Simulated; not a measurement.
# SrAl2S4 (Cccm): V_S (site 2), q = −1, part 2 of 2

How does the lattice of SrAl2S4 (Cccm) respond to V_S (site 2) at charge −1, and which states lie at the filling edge? The model is a cell of 56 host atoms with 1 S taken out.

Plane-wave PAW DFT, PBEsol; relaxation and single points of a defect supercell at fixed charge in a uniform background.

So far: Starting point; Relaxation, PBEsol.

### Step 3. Single point on the relaxed structure

Level of this step: plane-wave PAW DFT, PBEsol; single point of a charged defect supercell on the structure relaxed with PBEsol.

The relaxed structure is kept and the sampling changed to a 2×2×2 shifted mesh. This run also reports how far each state near the gap is spread, and the spin density at the nuclei.

The sampling is now a 2×2×2 shifted mesh.

Input file qm1_M1.point/input.yaml:

```yaml
crystal:
  checkpoint: "../qm1_M1.relax.run"
  host: checkpoint
total_charge: -1
basis:
  ecutwfc: 420
  xc_grid: 2
hamiltonian:
  xc: pbesol
kpoints:
  mp_grid: { grid: [2, 2, 2], shift: [0.5, 0.5, 0.5] }
magnetization:
  spin_polarized: true
  initial_magnetization: 1
  spin_locking: { lock_magnetization: hard }
scf:
  occupations: { method: fermi_dirac, width: 0.01 }
  max_iter: 80
output:
  forces: true
  eigenvalues: true
  charged_corrections:
    epsilon: [5.15, 4.65, 4.64]
    static_epsilon: [9.32, 8.46, 7.92]
    defect_position: [0.417431, 0.417431, 0.832569]
  eigenstates: { localisation: true }
  populations: true
  efg: {}
checkpoint:
  read: "../qm1_M1.relax.run"
  write: "../qm1_M1.point.run"
  compress: false
  write_wavefunctions: false
  write_every: 100000
```

Command:

```bash
dft run input.yaml --threads 4 --pin off --max-ram 7536MiB --backend cpu --events-out ev --progress --plain --runs-dir out
```

Numbers of over 12 decimals in the logs are rounded to 6 here.

Output:

```text
[...]
crystal.checkpoint: the structure is that of <dir>, a `relax` run, at its step 9: its result, under pbesol at a charge of -1 e; 55 atoms read, 0 with a starting moment; crystal.structure_sha256 for this input is
Sr: output.efg is read without spin–orbit coupling, which moves field gradients at and beside such atoms by some per cent and up to a factor of two; PAW files take it under magnetization.noncollinear and magnetization.spin_orbit
[...]
Crystal: 55 atoms, lattice volume = 1277.713 Å³
Basis set: ecut = 420 eV, 24919 PW (Γ), exchange–correlation on 200×162×160 points (8 copies of the dense FFT grid, shifted against one another)
Bands: 213, of which v1, the nominal top of the filled ones, is band 158 counted from 1 (157 counted from 0)
Symmetry: 1 space group operations
[...]
k-points: 4 of 8 (time reversal used)
[...]
Starting moments: Σ|m| = 1 μB on 55 of 55 sites; this step starts from the density that it was given
[...]
SCF iter   7: F=-63833.777685 eV  HF=-63833.777685 eV  |F-HF|=4.74e-9  |Δ(HF+E_count)|=   8.30e-8  Δρ=2.32e-7 (↑2.32e-7 ↓2.26e-7)  dr2=6.36e-9  dr2_m=3.63e-11  M=1.000 μB ∫|m|=1.090 μB  ethr=1.25e-11  ⟨swp⟩=3.9  Hψ=4251  notcnv=0
SCF 1 converged in 7 iterations: F = -63833.777685 eV  dr2 = 6.36e-9
[...]
SCF converged after 7 iterations
Stability checked in part: among states of this total moment the steps that led to this state did not find it unstable. No probe was made; neither looks for a lower state of another moment (fixed_total_moment; see scf.lower_state_search)
Magnetization: 1.0000 μB (158.0000 up, 157.0000 down)
Absolute magnetization: 1.0907 μB (∫|ρ↑−ρ↓|, with the PAW one-centre terms)
[...]
Per-site moments (μB) at R_I (Å): [(0.00271495, 1.262964), (0.00222656, 1.239160), (0.00277432, 1.263274), [... 52 left out ...]
Free energy (F): -63833.777685 eV
[...]
Internal energy: -63833.777685 eV  (E = F + TS)
E sigma→0 (E₀):  -63833.777685 eV
Fermi energy:    7.457844 (↑ 7.669524, ↓ 6.641269) eV
[...]
--- Forces (eV/Å), atoms counted from 1 ---
  atom   1  Sr     0.00665876     0.00064323    -0.01175047
  atom   2  Sr    -0.00991720    -0.02247690    -0.00278781
  [... 3 atoms left out ...]
  atom   6  Sr    -0.00347367    -0.01283947    -0.01657089
  [... 1 atom left out ...]
  atom   8  Sr     0.00852239     0.01082218    -0.00735969
  [... 3 atoms left out ...]
  atom  12  Al     0.00561924     0.01580488     0.00786364
  [... 1 atom left out ...]
  atom  14  Al    -0.00684959     0.00522660    -0.00196125
  [... 3 atoms left out ...]
  atom  18  Al     0.01374178    -0.01511245     0.00201005
  [... 2 atoms left out ...]
  atom  21  Al    -0.00108949     0.00516030    -0.00384310
  [... 3 atoms left out ...]
  atom  25  S      0.02657087     0.00980142     0.00557238
  [... 22 atoms left out ...]
  atom  48  S     -0.00564103    -0.00500147     0.01781242
  atom  49  S      0.00342512    -0.00587019    -0.01617231
  [... 2 atoms left out ...]
  atom  52  S      0.02679421    -0.01138663    -0.00534687
  [... 3 atoms left out ...]
  max |Σ_I F_I| component: 3.24e-6 eV/Å
--- PAW observables at the nuclei: V_zz in 10²¹ V/m², potentials from the cell's mean, atoms counted from 1 ---
  [... 10 lines on atoms farther from the defect left out ...]
  atom   6  Sr V_zz =    +4.339335   η = 0.4735   by run symmetry: allowed
            electrostatic potential = -5506.055235 V   contact ρ = 400380.757070 e/Å³   contact ρ_s (e/Å³): all electrons +0.383926, valence +0.381370
  [... 2 lines on atoms farther from the defect left out ...]
  atom   8  Sr V_zz =    +4.357579   η = 0.4859   by run symmetry: allowed
[...]
atom  12  Al V_zz =    +2.124617   η = 0.9791   by run symmetry: allowed
[...]
atom  14  Al V_zz =    +2.131626   η = 0.9479   by run symmetry: allowed
[...]
atom  18  Al V_zz =    -1.241578   η = 0.4040   by run symmetry: allowed
[...]
atom  21  Al V_zz =    -1.240852   η = 0.3643   by run symmetry: allowed
[...]
atom  25  S  V_zz =    -5.146095   η = 0.5286   by run symmetry: allowed
[...]
atom  48  S  V_zz =    -4.511834   η = 0.1030   by run symmetry: allowed
[...]
atom  49  S  V_zz =    -5.205872   η = 0.5526   by run symmetry: allowed
[...]
atom  52  S  V_zz =    -5.187548   η = 0.5905   by run symmetry: allowed
[...]
F Makov-Payne    = n/a  (the rows are of the electrons' constant alone; dft place-levels tells what screens the charge)
[...]
--- Band table (eV; the first three rows and the last of 8) ---
[...]
[... further k-points left out ...]
--- Löwdin populations: 55 sites ---
  site symbol       q [e]    m [muB]
     0     Sr      8.3305     0.0028
     1     Sr      8.3339     0.0008
  [... 3 atoms left out ...]
     5     Sr      8.3179     0.0065
  [... 1 atom left out ...]
     7     Sr      8.3185     0.0069
  [... 3 atoms left out ...]
    11     Al      2.9387     0.3092
  [... 1 atom left out ...]
    13     Al      2.9385     0.3111
  [... 3 atoms left out ...]
    17     Al      2.4591     0.0017
  [... 2 atoms left out ...]
    20     Al      2.4582     0.0017
  [... 3 atoms left out ...]
    24      S      6.6015     0.0146
  [... 22 atoms left out ...]
    47      S      6.6421    -0.0085
    48      S      6.5610     0.0031
  [... 2 atoms left out ...]
    51      S      6.5616     0.0032
  [... 3 atoms left out ...]
  spilling = 0.012848 (of n_electrons = 315.000000)
```

The job ended after 3 min (4 threads of Arm Neoverse V1, shared host; peak memory 5.4 GiB).

Under PBEsol at a 2×2×2 shifted mesh the largest force component on this structure is 0.05 eV/Å.

States next to the filling edge at the first k-point, on the run's own zero (eigenstates.tsv). The participation number counts the atoms that a state is spread over, of 55; bands count from 0.

```tsv
spin	band	energy (eV)	occupation	participation	largest share on	share
down	151	4.027	1.00	29.3	S54	0.09
down	152	4.070	1.00	30.1	S46	0.06
down	153	4.095	1.00	22.3	S34	0.07
down	154	4.181	1.00	11.2	S48	0.21
down	155	4.357	1.00	8.6	S48	0.29
down	156	5.546	1.00	6.0	Al12	0.25
down	157	7.722	0.00	9.8	Al14	0.21
down	158	8.196	0.00	37.8	Sr1	0.06
down	159	8.305	0.00	43.2	Sr8	0.06
down	160	8.340	0.00	44.2	Al20	0.04
down	161	8.369	0.00	41.0	Al24	0.05
up	152	4.065	1.00	30.1	S46	0.06
up	153	4.092	1.00	22.4	S34	0.07
up	154	4.166	1.00	12.2	S48	0.19
up	155	4.345	1.00	8.0	S48	0.31
up	156	5.289	1.00	6.5	Al12	0.24
up	157	7.211	1.00	8.2	Al14	0.23
up	158	8.143	0.00	28.1	Al12	0.10
up	159	8.269	0.00	41.9	Sr8	0.06
up	160	8.317	0.00	46.5	Sr6	0.04
up	161	8.346	0.00	38.7	Al24	0.05
up	162	8.433	0.00	47.5	Al12	0.04
```

Under PBEsol at the first k-point of a 2×2×2 shifted mesh, the highest filled state is spin up, spread over 8 of 55 atoms, and the lowest empty one, 0.51 eV above it, is spin down, spread over 10 of 55 atoms.

Valence electrons by atom (Löwdin), nearest atoms first, with the excess over far atoms of the same element, which can also hold differences between inequivalent host sites (the log counts sites from 0):

```tsv
atom	distance from the centre (Å)	electrons	excess
Al12	1.94	2.939	0.478
Al14	1.96	2.938	0.477
Sr6	3.12	8.318	-0.013
Sr8	3.13	8.319	-0.012
S48	3.31	6.642	0.067
S49	3.42	6.561	-0.014
S52	3.43	6.562	-0.014
Al18	3.76	2.459	-0.002
```

The largest moments in the atoms' spheres: Al14 0.09, Al12 0.09, S30 0.04, S28 0.04, Sr6 0.03, Sr8 0.02 μB.

Isotropic hyperfine couplings from the contact spin densities (Fermi contact term with core polarisation, no dipolar part), the largest:

```tsv
atom	isotope	distance from the centre (Å)	contact spin density (e/Å³)	A (MHz)
Al14	27Al	1.96	4.22	728.4
Al12	27Al	1.94	4.17	721.1
Al24	27Al	5.64	0.263	45.4
Al19	27Al	5.62	0.254	43.8
S30	33S	3.91	0.440	22.4
S28	33S	3.89	0.437	22.2
S49	33S	3.42	0.326	16.6
S52	33S	3.43	0.326	16.6
Sr6	87Sr	3.12	0.384	-11.1
S31	33S	3.81	0.217	11.0
```

From the caveats of place-levels on the PBEsol run of this state at a 2×2×2 shifted mesh, each cut to its opening words:

- charge −1 (1 μB): it parts from the run at its places by a charge that spreads by about 2.4 Å along one vector (1.6 Å or more is wide), by its potential at epsilon [5.15, 4.65, [...]
- charge −1 (1 μB): its displacements don't fall off away from the defect: farther atoms stand 0.014 Å off the host's places

### Step 4. Summary of results

| Property | Result |
| --- | --- |
| charge | −1 |
| total moment | 1.00 μB, locked in the input |
| energy gained in the first finished relaxation of this state as set up | 1.47 eV, from the randomly displaced start |
| largest displacement from the ideal sites | 0.37 Å |
| atoms nearest to the centre | Al 1.94, Al 1.96, Sr 3.12, Sr 3.13, S 3.31, S 3.42, S 3.43 Å |
| correction by place-levels, image charge and alignment (PBEsol) | 0.37 eV |
| highest filled state at the first k-point | spin up, spread over 8 of 55 atoms |
| lowest empty state at the first k-point | 0.51 eV above it, spin down, spread over 10 of 55 atoms |
| largest contact hyperfine coupling | 728 MHz (27Al, Al14) |

**Reading.** At charge −1 the cell relaxes by 1.47 eV from its start (a figure that depends in part on that start) in its first finished relaxation; after the last one (PBEsol) atoms stand up to 0.37 Å from the ideal sites; at the first k-point the highest filled state is spread over 8 of 55 atoms and the lowest empty one lies 0.51 eV above it. place-levels (PBEsol) holds charge −1 at 1 μB, and puts (0/−1) at 3.47 eV above the valence top, with a gap of 3.80 eV. The energy fell by 1.467 eV from the randomly displaced start; against the sites as typed, Al12 ends farthest off, by 0.37 Å, once the mean shift is taken out. Against a neutral run at the same places, place-levels reads the difference in charge as wide (2.37 Å where it is widest against the cell, wide from 1.60 Å); the carrier so read can be that of either run. Keep in mind: PBEsol makes the gap too small and tends to spread out bound carriers.

[Logs are printed without paths, hosts, clocks, repeated set-up lines and the standing remarks that a program may print on its own settings, such as how far it seeks lower states.]

[Hosts, paths, dates, database ids (printed as entryN), source tags and the programs' standing remarks are cut or masked in the printed files.]

[A defect's name tells the site on which it was built; relaxed atoms can leave that site.]

[For some hosts the program warned that the k-mesh of the response run may be too coarse for force constants and the static dielectric constant; such warnings are not shown here.]
